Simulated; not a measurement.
## LaPb3: unfolded bands

How much of the parent's band structure survives the superstructure in LaPb3?

Method: DFT, LDA+U, plane-wave PAW, default files, scalar-relativistic, in the first sound run; inputs show where later runs differ.

The database entry behind the starting cell is an old determination (1935), so it need not match the best structure at ambient conditions.

## Step 1: Set-up

Symmetry: Pm-3m, No. 221, cubic system. Conventional cell: a = 4.893 Å, b = 4.893 Å, c = 4.893 Å, α = 90.00°, β = 90.00°, γ = 90.00°. Pb has 8 Pb at 3.46 Å and 4 La at 3.46 Å nearest. Nearest to La lie 12 Pb at 3.46 Å. Farther neighbours are not listed.

Structure file:

```cif
data_structure
_symmetry_space_group_name_H-M 'Pm-3m'
_symmetry_Int_Tables_number 221
_cell_length_a 4.8930
_cell_length_b 4.8930
_cell_length_c 4.8930
_cell_angle_alpha 90.000
_cell_angle_beta 90.000
_cell_angle_gamma 90.000
_cell_volume 117.15
loop_
_atom_site_label
_atom_site_type_symbol
_atom_site_symmetry_multiplicity
_atom_site_Wyckoff_symbol
_atom_site_fract_x
_atom_site_fract_y
_atom_site_fract_z
_atom_site_occupancy
Pb1 Pb 3 c 0.50000 0.50000 0.00000 1
La1 La 1 a 0.00000 0.00000 0.00000 1
```

## Step 2: Unfolding onto the small cell

The supercell folds the bands of 4 small cells together. Projecting each state on the small cell's wave vectors undoes that and gives the initial-state part of what angle-resolved photoemission maps, without matrix elements.

File input.yaml:

```yaml
crystal:
  lattice:
    - [4.893, 0.0, 0.0]
    - [0.0, 4.893, 0.0]
    - [0.0, 0.0, 4.893]
  atoms:
    - { symbol: Pb, position: [0.5, 0.5, 0.0] }
    - { symbol: Pb, position: [0.5, 0.0, 0.5] }
    - { symbol: Pb, position: [0.0, 0.5, 0.5] }
    - { symbol: La, position: [0.0, 0.0, 0.0] }
kpoints:
  mp_grid: { grid: [8, 8, 8] }
  band_path:
    path:
      - [[0.0, 0.0, 0.0], [0.0, 0.5, 0.0], [0.5, 0.5, 0.0], [0.0, 0.0, 0.0], [0.5, 0.5, 0.5], [0.0, 0.5, 0.0]]
      - [[0.5, 0.5, 0.5], [0.5, 0.5, 0.0]]
    npoints: 8
scf:
  occupations: { method: fermi_dirac, width: 0.05 }
  n_extra_bands: 10
hamiltonian:
  xc: lda
  pseudopotentials: { kind: paw }
  hubbard: [{ species: La, l: f, u_eff: 6 }]
output:
  forces: true
  stress: true
  dos:
    projected: true
    de: 0.05
    e_range: [-30, 12]
    nscf_kmesh: { grid: [10, 10, 10] }
  fatbands: true
  eigenstates:
    kpoints:
      - [0.0, 0.0, 0.0]
      - [0.0, 0.08333333, 0.0]
      - [0.0, 0.16666667, 0.0]
      - [0.0, 0.25, 0.0]
      - [0.0, 0.33333333, 0.0]
      - [0.0, 0.41666667, 0.0]
      # [... 44 more points ...]
      - [0.16666667, 0.0, 0.0]
      - [0.08333333, 0.0, 0.0]
    e_range: [-9.0, 4.0]
    unfold: { supercell_matrix: [[-1, 1, 1], [1, -1, 1], [1, 1, -1]] }
```

The run is started by

```console
> dft run input.yaml --threads 4 --pin off --max-ram 10240MiB --backend cpu --events-out ev --progress --plain --runs-dir out
```

Numbers of over 12 decimals in the logs are rounded to 6 here.

The program printed:

```text
Pb: projections on atomic orbitals take those of the free atom [Xe 4f14] 5d10 6s2 6p2, of charge +0.00 (hamiltonian.pseudopotentials.projection_atoms); the dataset's partial waves leave at most 2.1e-5 of an orbital's norm unspanned inside its sphere
La: projections on atomic orbitals take those of the free atom [Kr 4d10] 4f0 5s2 5p6 5d1 6s2, of charge +0.00 (hamiltonian.pseudopotentials.projection_atoms); the dataset's partial waves leave at most 1.9e-5 of an orbital's norm unspanned inside its sphere
scf.n_extra_bands = 10 over 27 filled bands (N_el = 53.0): the run solves 37 bands
Engine: dft, x86_64-unknown-linux-gnu
Pseudopotentials: kind: paw
Pseudopotential: Pb, paw, valence charge 14, recommended cutoff 420 eV (normal), Pb.paw
Pseudopotential: La, paw, valence charge 11, recommended cutoff 420 eV (normal), La.paw
Functional definition: SPW92
  exchange = slater_x
  correlation = pw_c
Crystal: 4 atoms, lattice volume = 117.146 Å³
Basis set: ecut = 420 eV, 2301 PW (Γ)
Bands: 37, of which v1, the nominal top of the filled ones, is band 27 counted from 1 (26 counted from 0)
Symmetry: 48 space group operations
Space group: Pm-3m (ITA 221), of the structure as read, at distance tolerance 4.9e-5 Å
k-points: 35 of 512
Non-local potential: Pb, projectors of the file, l = 0: 2, l = 1: 2, l = 2: 2, l = 3: 2
Non-local potential: La, projectors of the file, l = 0: 3, l = 1: 2, l = 2: 2, l = 3: 3
PAW form: soft (Blöchl's): semilocal exchange-correlation on the pseudo side does not see the compensation charge
PAW frozen core: Pb, regenerated for the run's functional, and the local potential with it (the file was generated under x = pbe(κ = 0.804, μ = 0.219515), c = pbe(β = 0.066725))
PAW frozen core: La, regenerated for the run's functional, and the local potential with it (the file was generated under x = pbe(κ = 0.804, μ = 0.219515), c = pbe(β = 0.066725))
PAW one-centre angular grid: Pb, 590 points (default); XC on 64 Gauss nodes
PAW one-centre angular grid: La, 590 points (default); XC on 64 Gauss nodes
Initial density: superposition of atomic densities (chi_scale 0.1, normalization cell, long waves kept (reshape's long-wave potential 0.00 eV rms))
Initial wavefunctions: pseudopotential atomic-orbital guess
Functional: x = slater, c = lda
SCF iter   1: F=—  HF=-40887.531899 eV  |F-HF|=—  |Δ(HF+E_count)|=         —  Δρ=4.87e-2  dr2=1.05e1  ethr=3.10e-3  ⟨swp⟩=6.5  Hψ=5541  notcnv=0
preconditioner: auto → Kerker (q_TF=auto, 2.390 Å⁻¹)  [metal: Δε(μ)=0.042 eV  Ē_g=13.618 eV  σ=0.050 eV  W_gap=0.21  n_scr=26 (ndim 8)  ℏωp=24.5 eV  f_vac=0.000  D(μ)=2.26/eV (n_scr^D=18)]
SCF iter   2: F=—  HF=-40885.542513 eV  |F-HF|=—  |Δ(HF+E_count)|=    1.99e0  Δρ=2.36e-2  dr2=2.63e0  ethr=3.10e-3  ⟨swp⟩=3.9  Hψ=3007  notcnv=0  defer=65
SCF iter   3: F=—  HF=-40884.884843 eV  |F-HF|=—  |Δ(HF+E_count)|=   6.58e-1  Δρ=6.10e-3  dr2=1.52e-1  ethr=3.10e-3  ⟨swp⟩=4.4  Hψ=3356  notcnv=0  defer=86
SCF iter   4: F=—  HF=-40884.842315 eV  |F-HF|=—  |Δ(HF+E_count)|=   4.25e-2  Δρ=1.16e-3  dr2=3.39e-3  ethr=2.87e-4  ⟨swp⟩=4.0  Hψ=2046  notcnv=0  defer=119
SCF iter   5: F=—  HF=-40884.841705 eV  |F-HF|=—  |Δ(HF+E_count)|=   6.10e-4  Δρ=5.64e-4  dr2=8.54e-4  ethr=6.39e-6  ⟨swp⟩=2.1  Hψ=2034  notcnv=0  defer=121
SCF iter   6: F=—  HF=-40884.841496 eV  |F-HF|=—  |Δ(HF+E_count)|=   2.09e-4  Δρ=1.18e-4  dr2=2.09e-5  ethr=1.61e-6  ⟨swp⟩=2.0  Hψ=1522  notcnv=0  defer=121
SCF iter   7: F=—  HF=-40884.841490 eV  |F-HF|=—  |Δ(HF+E_count)|=   5.82e-6  Δρ=3.99e-5  dr2=1.72e-6  ethr=3.94e-8  ⟨swp⟩=2.0  Hψ=2031  notcnv=0  defer=121
SCF iter   8: F=—  HF=-40884.841490 eV  |F-HF|=—  |Δ(HF+E_count)|=   3.35e-7  Δρ=6.86e-6  dr2=1.28e-7  ethr=3.25e-9  ⟨swp⟩=2.0  Hψ=1933  notcnv=0  defer=121
SCF iter   9: F=-40884.841490 eV  HF=-40884.841490 eV  |F-HF|=1.47e-9  |Δ(HF+E_count)|=   2.26e-8  Δρ=1.69e-6  dr2=3.05e-9  ethr=1.89e-10  ⟨swp⟩=12.8  Hψ=7069  notcnv=0
SCF 1 converged in 9 iterations: F = -40884.841490 eV  dr2 = 3.05e-9
  greatest PAW one-centre occupation: 0.979 electrons in one spin orbital (limit 2), on the Pb atom at site 1 (counted from 0), in its partial waves of l = 2
NSCF: frozen V_eff on 50 k-points
NSCF: frozen V_eff on 56 k-points
[...]
SCF converged after 9 iterations
Free energy (F): -40884.841490 eV
Harris-Foulkes:  -40884.841490 eV  (|F-HF|=1.47e-9)
Internal energy: -40884.825029 eV  (E = F + TS)
E sigma→0 (E₀):  -40884.833259 eV
Entropy (-TS):   -0.016461 eV (-4.115 meV/atom)
Fermi energy:    12.066850 eV
--- Per-component energies (eV) ---
  E_band       = -104.736451
  E_kinetic    = 1067.737092
  E_local      = -3299.773803  (includes V_loc(G=0)·N_el)
  E_nonlocal   = 1157.342405
  E_hartree    = 1301.763309
  E_xc         = -797.772060
  E_vxc        = -550.849873  (∫ρ·V_xc dr)
  E_hubbard    = 0.189319  (on-site DFT+U / exact-exchange correction)
  E_vhub       = 0.188351  (the Hubbard potential's part of the band-sum identity)
  E_paw        = -35554.337991  (= ΣΔE_a)
  E_vpaw       = -1082.909458  (= ΣTr[D̂ρ^β])
  E_aug_tail   = 0.000133  (compensation charges beyond the density's cutoff)
  E_ewald      = -4760.063009
  E_core_change = 0.089576  (= ΣΔE_core)
  E_smearing   = -0.016461  (= −TS)
  E_closure    = 0.000000  (closes the sum)
  Σ components = -40884.841490   (vs F -40884.841490, Δ=0.00e0)
--- Forces (eV/Å), atoms counted from 1 ---
  atom   1  Pb     0.00000000    -0.00000000    -0.00000000
  atom   2  Pb     0.00000000    -0.00000000    -0.00000000
  atom   3  Pb     0.00000000     0.00000000    -0.00000000
  atom   4  La    -0.00000000     0.00000000     0.00000000
  max |Σ_I F_I| component: 4.42e-28 eV/Å
--- Stress (GPa, compression-positive) ---
       -1.256392       0.000000       0.000000
       -0.000000      -1.256392       0.000000
        0.000000       0.000000      -1.256392
  P = ⅓ Tr σ = -1.2564 GPa (-12.564 kbar)
--- Band table (eV; the first three rows and the last of 35) ---
  k-point 0: bands = [... 23 lower, 9.6160, 9.6160, 13.3956, 13.3956, 13.5158, 13.5158, 13.5158, 13.5413, ... 6 higher]
  k-point 1: bands = [... 23 lower, 9.6205, 9.8298, 12.1626, 12.7621, 12.7621, 13.4923, 13.5476, 14.4870, ... 6 higher]
  k-point 2: bands = [... 23 lower, 9.6074, 10.3844, 11.1108, 12.3392, 12.3392, 13.5630, 13.6814, 15.1054, ... 6 higher]
  k-point 34: bands = [... 23 lower, 9.3636, 9.3636, 9.3636, 14.5252, 14.5252, 14.5695, 15.0285, 15.0285, ... 6 higher]
Occupation matrices written to <dir>
```

The job ended after 14 s (4 threads of Intel Xeon Platinum 8259CL at 2.50GHz (Skylake/Cascade Lake), shared host; peak memory 0.64 GiB; 51 s of CPU time).

The column dr2 measures how far the density is from self-consistency, as an energy; F and HF (Harris–Foulkes) agree once it is small.

Numbers from this step:

```
free energy                                    : -40884.8415 eV
energy at zero smearing                        : -40884.8333 eV
smearing term TS                               : 0.01646 eV
Fermi energy                                   : 12.07 eV
symmetry operations                            : 48
pressure                                       : -1.256 GPa
zero of energy                                 : Fermi level
share of occupied states in no projected shell : 0.0021 of the occupied states in the window
DOS at the Fermi level                         : 2.618 states/eV/cell
```

A(k,E), total over k along the path and E. Zero: Fermi level.

Ten even steps from '0' (0.00 eV⁻¹) to '9' (2.14 eV⁻¹), each cell a mean:
```
133232034443356411323666522230
046323131001101302101562210261
102520232132112111135554112114
213244544311224222521001111114
311213920000121022000001201118
000003131113320000110000032022
000242001111210000000000103320
000210010000000000020000000010
000020001012100000000000000110
000011001154200000011000022200
000003546830000000003001244355
000000121100000000001543334322
000000000010000000000001200000
000000000001100000000001000000
000000000000000000000010000000
000000000000000000000000000000
000000000000000000000000000000
000000000000000000000000000000
000000210000000000000000013332
000002233200000000000000120012
000012000230000000000001200000
000020000013100000000244100000
```
Columns: k along the path (Å⁻¹) from 0 to 5.76 (not evenly spaced); rows upwards: E (eV) from -8.73 to 3.67.

The electronic bands at the labelled points (eV, zero at the Fermi level; # counts the bands kept):

```
    point     #4     #5     #6     #7     #8    #9   #10   #11
        Γ  -2.48  -2.48  -2.48   1.30   1.30  1.42  1.42  1.42
  halfway  -2.49  -2.49  -1.72  -0.99   0.24  0.24  1.46  1.58
        X  -2.57  -2.57  -1.94  -0.43   0.19  0.19  0.94  1.49
  halfway  -3.06  -2.17  -1.77  -0.95  -0.71  0.52  1.33  1.43
        M  -4.13  -1.52  -1.52  -1.18   0.28  0.44  0.44  1.66
  halfway  -2.73  -2.29  -2.01  -0.71  -0.16  0.36  1.29  1.89
        Γ  -2.48  -2.48  -2.48   1.30   1.30  1.42  1.42  1.42
  halfway  -3.82  -1.96  -1.96  -0.58   0.04  0.04  1.96  1.96
        R  -4.47  -2.74  -2.74  -2.74   2.43  2.43  2.47  2.93
  halfway  -3.18  -2.91  -2.53  -1.28   0.17  1.15  1.74  2.20
        X  -2.57  -2.57  -1.94  -0.43   0.19  0.19  0.94  1.49
jump to R  -4.47  -2.74  -2.74  -2.74   2.43  2.43  2.47  2.93
  halfway  -3.53  -3.29  -2.28  -2.28   1.72  1.72  1.96  2.21
        M  -4.13  -1.52  -1.52  -1.18   0.28  0.44  0.44  1.66
```

Of the projections kept (Pb s, Pb p, La s, La d, La f, not projected), the largest for each band there; the rest of the weight can lie on other orbitals:

```
point         #4         #5         #6         #7         #8         #9        #10        #11
    Γ  Pb p 0.95  Pb p 0.95  Pb p 0.95  La d 0.82  La d 0.82  Pb p 0.81  Pb p 0.81  Pb p 0.81
    X  Pb p 0.64  Pb p 0.64  La d 0.61  Pb p 0.46  Pb p 0.91  Pb p 0.91  Pb p 0.62  La d 0.97
    M  Pb p 0.66  La d 0.52  La d 0.52  Pb p 0.75  Pb p 0.94  Pb p 0.76  Pb p 0.76  La d 0.83
    Γ  Pb p 0.95  Pb p 0.95  Pb p 0.95  La d 0.82  La d 0.82  Pb p 0.81  Pb p 0.81  Pb p 0.81
    R  Pb p 0.97  Pb p 0.93  Pb p 0.93  Pb p 0.93  La d 0.99  La d 0.99  La s 0.97  La d 0.80
    X  Pb p 0.64  Pb p 0.64  La d 0.61  Pb p 0.46  Pb p 0.91  Pb p 0.91  Pb p 0.62  La d 0.97
```

Peaks of A(k,E) at the labelled points: for each region the eleven nearest the zero at most, each over 6 % of that point's highest, and the highest may be left out; weight and spread sum the levels within three half widths or 0.3 eV, so near peaks share levels. Peaks of the spectral function, the first 40 of 44 rows:

```
point  weight on  E (eV)  A (1/eV)  weight near the peak  rms spread of levels (eV)
    Γ      total   -2.49     0.456                 0.116                          0
    Γ      total    1.43     2.769                 0.871                      0.062
    Γ      total    2.53     0.589                 0.144                          0
    X      total   -7.07     2.621                 0.662                          0
    X      total   -2.49     3.781                 0.961                          0
    X      total    1.43     7.564                 2.376                      0.058
    X      total    2.53     1.178                 0.285                          0
    U      total   -7.59     2.347                 0.594                          0
    U      total   -2.73     0.756                 0.159                          0
    U      total   -2.29     3.073                  1.36                      0.136
    U      total   -2.01     2.781                  1.36                      0.136
    U      total   -0.71     0.255                 0.054                          0
    U      total   -0.15     0.699                 0.166                          0
    U      total    0.35     0.805                 0.195                          0
    U      total    1.29     0.554                 0.125                          0
    U      total    1.89     2.311                 0.672                      0.085
    U      total    3.19     0.673                 0.133                          0
    U      total    3.51     1.816                 0.646                      0.127
    K      total   -7.59     2.347                 0.594                          0
    K      total   -2.73     0.756                 0.159                          0
    K      total   -2.29     3.073                  1.36                      0.136
    K      total   -2.01     2.781                  1.36                      0.136
    K      total   -0.71     0.255                 0.054                          0
    K      total   -0.15     0.699                 0.166                          0
    K      total    0.35     0.805                 0.195                          0
    K      total    1.29     0.554                 0.125                          0
    K      total    1.89     2.311                 0.672                      0.085
    K      total    3.19     0.673                 0.133                          0
    K      total    3.51     1.816                 0.646                      0.127
    L      total   -8.57     2.977                  0.75                          0
    L      total   -4.47     0.996                  0.25                          0
    L      total   -2.73     2.984                  0.75                          0
    L      total    2.45     2.874                  0.75                      0.021
    L      total    2.93     3.131                  0.75                          0
    L      total    3.45     3.072                  0.75                          0
    W      total   -6.75     1.992                   0.5                          0
    W      total   -2.57     3.699                 0.921                          0
    W      total   -1.93      1.83                  0.45                          0
    W      total   -0.43     0.547                 0.123                          0
    W      total    0.19     2.556                 0.635                          0
```

The DOS has structure finer than the step of the table below, so its rows give means over 1 eV, whole bins alone (the curve runs from -19.0 to 3.38 eV). Peaks (eV: height): total -17.4: 25.9, -16.8: 92.8; Pb 6p -2.4: 2.88, -1.1: 1.88, -0.1: 1.99, 0.5: 2.53; Pb 6s -9.9: 1.02, -8.5: 3.91; La 5d 0.5: 1.16, 1.9: 2.68, 2.4: 3.23, 3.0: 1.64; La 6s -10.6: 0.118, -3.6: 0.167, 2.4: 0.225, 2.9: 0.224.

* holds the states left over by the projection beside any projected weight of its own. Table of DOS by E, zero at the Fermi level; means over each step; 7 of 9 lines; values in states/eV/cell:

```
E (eV)  total   Pb 6p    Pb 6s    La 5d    La 6s   La 6p*    La 4f
   -18   1.25  0.0189  0.00791   7.0e-4  0.00131        0   5.1e-5
   -17   34.6   0.217   0.0447   0.0429   0.0129        0  0.00259
   -16  0.162  3.8e-4   3.0e-5   1.2e-4   7.5e-5        0   6.0e-6
   -15      0       0        0        0        0        0        0
   -14      0       0        0        0        0        0        0
   -13      0       0        0        0        0        0        0
   -12      0       0        0        0        0        0        0
   -11  0.348  0.0404    0.218  0.00235   0.0807  0.00653   3.0e-5
   -10   1.18   0.225    0.788   0.0511   0.0713   0.0375   2.4e-4
    -9   1.50   0.220     1.08    0.121   0.0415   0.0283  0.00130
    -8   2.19   0.224     1.72    0.186   0.0143   0.0280  0.00492
    -7  0.787  0.0381    0.678   0.0589   9.1e-4  0.00378  0.00343
    -6      0       0        0        0        0        0        0
    -5      0  3.2e-5        0        0        0   6.0e-7        0
    -4  0.615   0.469   0.0210   0.0609   0.0476   0.0123  0.00206
    -3   2.18    1.60   0.0990    0.313    0.100   0.0529  0.00792
    -2   3.43    2.25    0.126    0.917   0.0272   0.0757   0.0146
    -1   1.82    1.09    0.168    0.478   0.0332   0.0299   0.0179
     0   2.35    1.36    0.205    0.631   0.0369   0.0538   0.0519
     1   2.59    1.22    0.198    0.991   0.0340   0.0693   0.0726
     2   3.97   0.949    0.207     2.48   0.0803    0.131    0.115
```

Simulated valence spectra by photon energy, shown to 13 eV, since a deeper line would dwarf them at some energies; the 100 % can be that line's tail at the edge; this run's widths, added to any smearing of the DOS itself: Gaussian 0.15 eV, Lorentzian 0.2 eV plus 0.03 an eV of depth. The intensity by binding energy, zero at the Fermi level; values in % of the maximum within 13 eV:

```
binding energy (eV)  21.2 eV  60 eV  900 eV  1486.7 eV  5414.7 eV
               -1.0     1.99   6.08    4.72       4.82       3.21
               -0.5     4.32   7.94    7.46       7.28       5.01
                0.0     39.1   32.5    47.0       42.0       30.6
                0.5     35.3   29.6    42.1       37.8       27.0
                1.0     67.6   49.7    77.4       69.9       51.4
                1.5     76.3   53.9    83.0       75.7       55.6
                2.0     95.4   64.9    98.8       90.5       65.8
                2.5     90.0   60.5    89.3       85.0       67.8
                3.0     53.9   39.9    56.1       55.4       48.0
                3.5     38.2   31.1    41.2       41.3       35.9
                4.0     13.5   17.1    17.9       18.5       15.4
                4.5     3.94   12.3    9.69       10.3       7.52
                5.0     2.26   12.2    8.86       9.48       6.71
                5.5     1.80   13.0    9.45       10.1       7.25
                6.0     1.85   14.1    11.2       11.9       8.90
                6.5     2.80   16.1    16.2       16.9       14.0
                7.0     8.76   21.9    41.3       41.8       40.3
                7.5     15.9   28.5    64.9       65.2       64.5
                8.0     21.4   34.6    81.5       81.9       81.3
                8.5     26.0   40.8    97.9       98.7       98.6
                9.0     15.3   34.9    59.4       60.6       57.3
                9.5     14.1   36.8    54.9       56.6       52.3
               10.0     11.9   39.6    53.4       55.9       51.6
               10.5     6.77   41.9    42.6       45.3       38.8
               11.0     3.25   46.6    35.4       38.5       29.1
               11.5        -   54.0    32.1       35.6       23.3
               12.0        -   65.1    35.6       39.8       24.4
               12.5        -   80.6    42.7       47.9       28.6
```

(Continued in part 2 of 2.)

[Logs are printed without paths, hosts, clocks, repeated set-up lines and the standing remarks that a program may print on its own settings, such as how far it seeks lower states.]

[Hosts, paths, dates, database ids (printed as entryN), source tags and the programs' standing remarks are cut or masked in the printed files.]

[Maps of the electrostatic potential energy from the program leave out the sawtooth potential of an applied field or a dipole correction, so their vacuum need not be flat; work functions include it.]
